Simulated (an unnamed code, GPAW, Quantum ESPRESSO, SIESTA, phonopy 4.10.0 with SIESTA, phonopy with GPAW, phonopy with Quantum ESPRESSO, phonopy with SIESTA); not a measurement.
# MgB2 (P6/mmm): modes at Γ in several programs, part 2 of 2

Aim: the zone-centre modes of MgB2 (P6/mmm) from the forces on displaced atoms, in more than one program.

Quantum ESPRESSO 7.5; DFT LDA, plane waves, GBRV ultrasoft pseudopotentials (first level; the others are named where they enter).

So far, highest optical zone-centre mode (no LO-TO term) (cm⁻¹): step 5 (force constants by phonopy, Quantum ESPRESSO LDA (own cell)) 707; step 8 (force constants by phonopy, GPAW LDA (own cell)) 709.

**11. Displaced cells, SIESTA LDA DZP (own cell)**

forces.py reads:

```python
import os
import numpy as np
from ase.io import read, write
from ase.units import Rydberg
from ase.calculators.siesta import Siesta
from ase.calculators.siesta.parameters import Species
from glob import glob

def calculator(label):
    return Siesta(label='siesta', directory=label, command='mpirun -n 4 siesta < PREFIX.fdf > PREFIX.out', xc='PW92', basis_set='DZP',
                  energy_shift=0.005 * Rydberg, mesh_cutoff=800 * Rydberg, spin='non-polarized', pseudo_path=os.path.abspath('pseudo'), symlink_pseudos=True,
                  species=[Species(symbol=e, basis_set='DZP', pseudopotential=e + '.psml') for e in ['Mg', 'B']],
                  fdf_arguments={'kgrid.MonkhorstPack': ['15 0 0 0.0', '0 15 0 0.0', '0 0 12 0.0'], 'SCF.DM.Tolerance': 1e-6, 'MaxSCFIterations': 200, 'SCF.MustConverge': True,
                                 'ElectronicTemperature': '0.1 eV', 'SCF.Mixer.Weight': 0.2, 'SCF.Mixer.History': 8, 'Diag.ParallelOverK': True,
                                 'Grid.CellSampling': ['0.5 0.5 0.0', '0.5 0.0 0.5', '0.0 0.5 0.5']})

forces = []
for name in sorted(glob('POSCAR-*')):
    atoms = read(name, format='vasp')
    atoms.calc = calculator(name.replace('POSCAR', 'disp'))
    forces.append(atoms.get_forces())
    print(name, 'energy', round(atoms.get_potential_energy(), 6), 'eV  largest force', round(float(abs(forces[-1]).max()), 5), 'eV/A', flush=True)
np.save('forces.npy', np.array(forces))
```

POSCAR reads:

```
Mg B 
 1.0000000000000000
     3.0781267971884758    0.0000000000000000    0.0000000000000000
    -1.5390633985942377    2.6657360024348513    0.0000000000000000
     0.0000000000000000    0.0000000000000000    3.4708138000000011
 Mg  B  
   1   2
Direct
  0.0000000000000000  0.0000000000000000  0.0000000000000000
  0.3333333333333333  0.6666666666666666  0.5000000000000000
  0.6666666666666666  0.3333333333333333  0.5000000000000000
```

displace.py reads:

```python
import phonopy
from phonopy.interface.calculator import read_crystal_structure, write_supercells_with_displacements

cell, info = read_crystal_structure('POSCAR', interface_mode='vasp')
ph = phonopy.Phonopy(cell, supercell_matrix=[1, 1, 1], primitive_matrix='P')
ph.generate_displacements(distance=0.02)
write_supercells_with_displacements('vasp', ph.supercell, ph.supercells_with_displacements)
ph.save('phonopy_disp.yaml')
print(len(ph.supercells_with_displacements), 'displaced supercells of', len(ph.supercell), 'atoms')
```

The run is started by

```
python displace.py
python forces.py
```

Worked out from the results:

- net force left over, by displaced cell: 2.00e-5, 9.00e-5 eV/Å

The largest force components lie between 0.10 and 0.17 eV/Å.

**12. From forces to phonons, SIESTA LDA DZP (own cell)**

phonons.py reads:

```python
import numpy as np
import phonopy

ph = phonopy.load('phonopy_disp.yaml', produce_fc=False, is_nac=False)
f = np.load('forces.npy')
ph.forces = f - f.mean(axis=1, keepdims=True)
ph.produce_force_constants()
ph.symmetrize_force_constants()
ph.run_qpoints([[0, 0, 0]])
print('THz', np.round(ph.qpoints.frequencies[0], 3))
ph.set_irreps([0, 0, 0], degeneracy_tolerance=0.05)
ph.show_irreps()
```

The run is started by

```
python phonons.py
```

Numbers from this step:

| Quantity | Value |
| --- | --- |
| highest optical zone-centre mode (no LO-TO term) | 687.0 cm⁻¹ |
| lowest optical zone-centre mode | 348.6 cm⁻¹ |

No LO-TO term; unit eigenvectors of the mass-weighted matrix. The modes at Γ (shares of kinetic energy by element, %):

| mode | frequency (cm⁻¹) | Mg % | B % |
| --- | --- | --- | --- |
| 1 | 0.0 | 53 | 47 |
| 2 | 0.0 | 53 | 47 |
| 3 | 0.0 | 53 | 47 |
| 4 | 348.6 | 47 | 53 |
| 5 | 348.6 | 47 | 53 |
| 6 | 402.1 | 47 | 53 |
| 7 | 620.1 | 0 | 100 |
| 8 | 620.1 | 0 | 100 |
| 9 | 687.0 | 0 | 100 |

The highest optical mode goes from 707 cm⁻¹ in the first level to 687 cm⁻¹, in a cell 3.0 % larger, which alone would push it that way.

**13. Side by side: Quantum ESPRESSO LDA GBRV ultrasoft 45 (own cell) and SIESTA LDA DZP (own cell)**

Modes are paired by rank here, not by symmetry.

Worked out from the results:

* root-mean-square difference: 10.89 cm⁻¹
* largest difference: 19.56 cm⁻¹

Mode numbers are those of the first run; the acoustic modes at Γ are left out. Frequencies side by side, by row:

| q (reciprocal lattice) | mode | Quantum ESPRESSO LDA GBRV ultrasoft 45 (own cell) (cm⁻¹) | SIESTA LDA DZP (own cell) (cm⁻¹) |
| --- | --- | --- | --- |
| 0 0 0 | 4 | 347.8 | 348.6 |
| 0 0 0 | 5 | 347.8 | 348.6 |
| 0 0 0 | 6 | 415.6 | 402.1 |
| 0 0 0 | 7 | 611.6 | 620.1 |
| 0 0 0 | 8 | 611.6 | 620.1 |
| 0 0 0 | 9 | 706.5 | 687 |

The largest difference on the solved modes is 19.6 cm⁻¹, 2.8 % of the first level's highest frequency, between 707 and 687 cm⁻¹ as paired by rank.

**14. The ladder**

Results are set side by side.

Optical modes at the zone centre, no LO-TO term. Levels:

| level | volume (Å³/atom) | highest (cm⁻¹) | median (cm⁻¹) | lowest optical (cm⁻¹) | imaginary modes |
| --- | --- | --- | --- | --- | --- |
| Quantum ESPRESSO LDA GBRV ultrasoft 45 (own cell) | 9.212 | 706.5 | 513.6 | 347.8 | 0 |
| GPAW LDA 650 (own cell) | 9.188 | 708.9 | 514 | 348 | 0 |
| SIESTA LDA DZP (own cell) | 9.493 | 687 | 511.1 | 348.6 | 0 |

The highest mode spans 687.0 to 708.9 cm⁻¹ over the rows.

**15. Results**

```json
{"space group after relaxation": "P6/mmm", "highest and lowest optical mode, Quantum ESPRESSO LDA GBRV ultrasoft 45 (own cell)": "706 and 348 cm⁻¹", "highest and lowest optical mode, GPAW LDA 650 (own cell)": "709 and 348 cm⁻¹", "highest and lowest optical mode, SIESTA LDA DZP (own cell)": "687 and 349 cm⁻¹", "highest optical zone-centre mode (no LO-TO term) (first level)": "706.5 cm⁻¹"}
```

With Quantum ESPRESSO LDA the optical modes of MgB2 at the zone centre run from 348 to 707 cm⁻¹, so it is stable at Γ. Each in its own relaxed cell, GPAW LDA 650 misses Quantum ESPRESSO LDA GBRV ultrasoft 45 by 0.15 %, and SIESTA LDA DZP, the farthest, misses it by 1.5 % of its highest frequency (root mean square). GPAW LDA 650 (own cell) and SIESTA LDA DZP (own cell) stand 1.7 % apart by the same measure. Where modes are paired by rank, a crossing of modes can hide larger changes than these shares show. No row of the table has an imaginary mode at the zone centre; other wavevectors were not solved. These are harmonic frequencies at zero temperature: anharmonic shifts and linewidths and thermal expansion are left out. In a metal the frequencies hang on the k mesh and the smearing, most of all near Kohn anomalies. The unnamed code's run uses PAW files made for PBE under another functional. The electrons are smeared by 0.1 eV in the forces, which acts like an electron temperature; in a metal or semimetal, modes can move by several per cent with it and with the k mesh.

[Host names and launcher messages were left out of these logs when they were recorded.]

[Logs are printed without paths, hosts, clocks, repeated set-up lines and the standing remarks that a program may print on its own settings, such as how far it seeks lower states.]

[Hosts, paths, dates, database ids (printed as entryN), source tags and the programs' standing remarks are cut or masked in the printed files.]
